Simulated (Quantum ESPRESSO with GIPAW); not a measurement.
# From a shielding tensor to span, skew and asymmetry: 31P in ZrP2H2O6

A GIPAW calculation (PBEsol, plane-wave PAW, Quantum ESPRESSO with GIPAW in a patched development version; no macroscopic shape term) gives this shielding tensor, in ppm and Cartesian axes, for one P site of ZrP2H2O6 (atom 2; PO3H; site symmetry 3):

```
    331.22        1.75        0.00
     -1.75      331.22        0.00
      0.00        0.00      224.00
```

The cell is the P-3 form of a database entry, atoms relaxed, static and at 0 K.

**Task.** Find the isotropic shielding, the principal values, span and skew, and the reduced anisotropy and asymmetry.

1. The isotropic value is a third of the trace: (331.22 + 331.22 + 224.00) / 3 = 295.5 ppm.

2. Line positions depend to first order on the symmetric part alone, (σ + σᵀ)/2. The antisymmetric part, at most 1.8 ppm here, drops out. Less the isotropic value, the symmetric part is

```
     35.74        0.00        0.00
      0.00       35.74        0.00
      0.00        0.00      -71.48
```

3. For this traceless matrix D, let p = tr(D²)/6 = 1277 and q = det(D)/2 = -45652. With φ = arccos(q / p^(3/2)) / 3 = 60.00°, the eigenvalues are 2√p cos(φ + 120°·m): 35.7, 35.7 and -71.5. So σ11 = 224.0, σ22 = 331.2 and σ33 = 331.2 ppm.

4. Span Ω = σ33 − σ11 = 107.2 ppm. Skew κ = 3(σ_iso − σ22)/Ω = -1.00.

5. In the Haeberlen order, zz is the value farthest from σ_iso (224.0), yy the nearest (331.2). The reduced anisotropy is σ_zz − σ_iso = -71.5 ppm and η = (σ_yy − σ_xx)/(σ_zz − σ_iso) = 0.00. η = 0 and κ = ±1 follow from the axis through the site.

6. From the shielding alone, a static powder pattern of a rigid site is 107.2 ppm wide, with its peak 0.0 ppm from the most shielded edge; dipolar coupling to nearby protons would widen it unless decoupled.

Wall times in the study that this comes from, which may hold more runs than are used here (PBEsol, ZrP2H2O6, 11 atoms, k-mesh 4×4×3, cutoff 55 Ry), all on 4 MPI ranks of Arm Neoverse V1, shared host:

| program | run | wall time |
| --- | --- | --- |
| Quantum ESPRESSO's pw.x | SCF | 2 min |
| Quantum ESPRESSO's gipaw.x | NMR shieldings | 9.3 min |

Each time is that of one step. Some steps read the files of earlier runs, which need not all be listed here.

[Banner, clock, file and message-heading lines were taken out of the pw.x and gipaw.x logs.]

[Logs are printed without paths, hosts, clocks, repeated set-up lines and the standing remarks that a program may print on its own settings, such as how far it seeks lower states.]

[Hosts, paths, dates, database ids (printed as entryN), source tags and the programs' standing remarks are cut or masked in the printed files.]

[This study's Quantum ESPRESSO runs used a patched development version (8.0dev).]
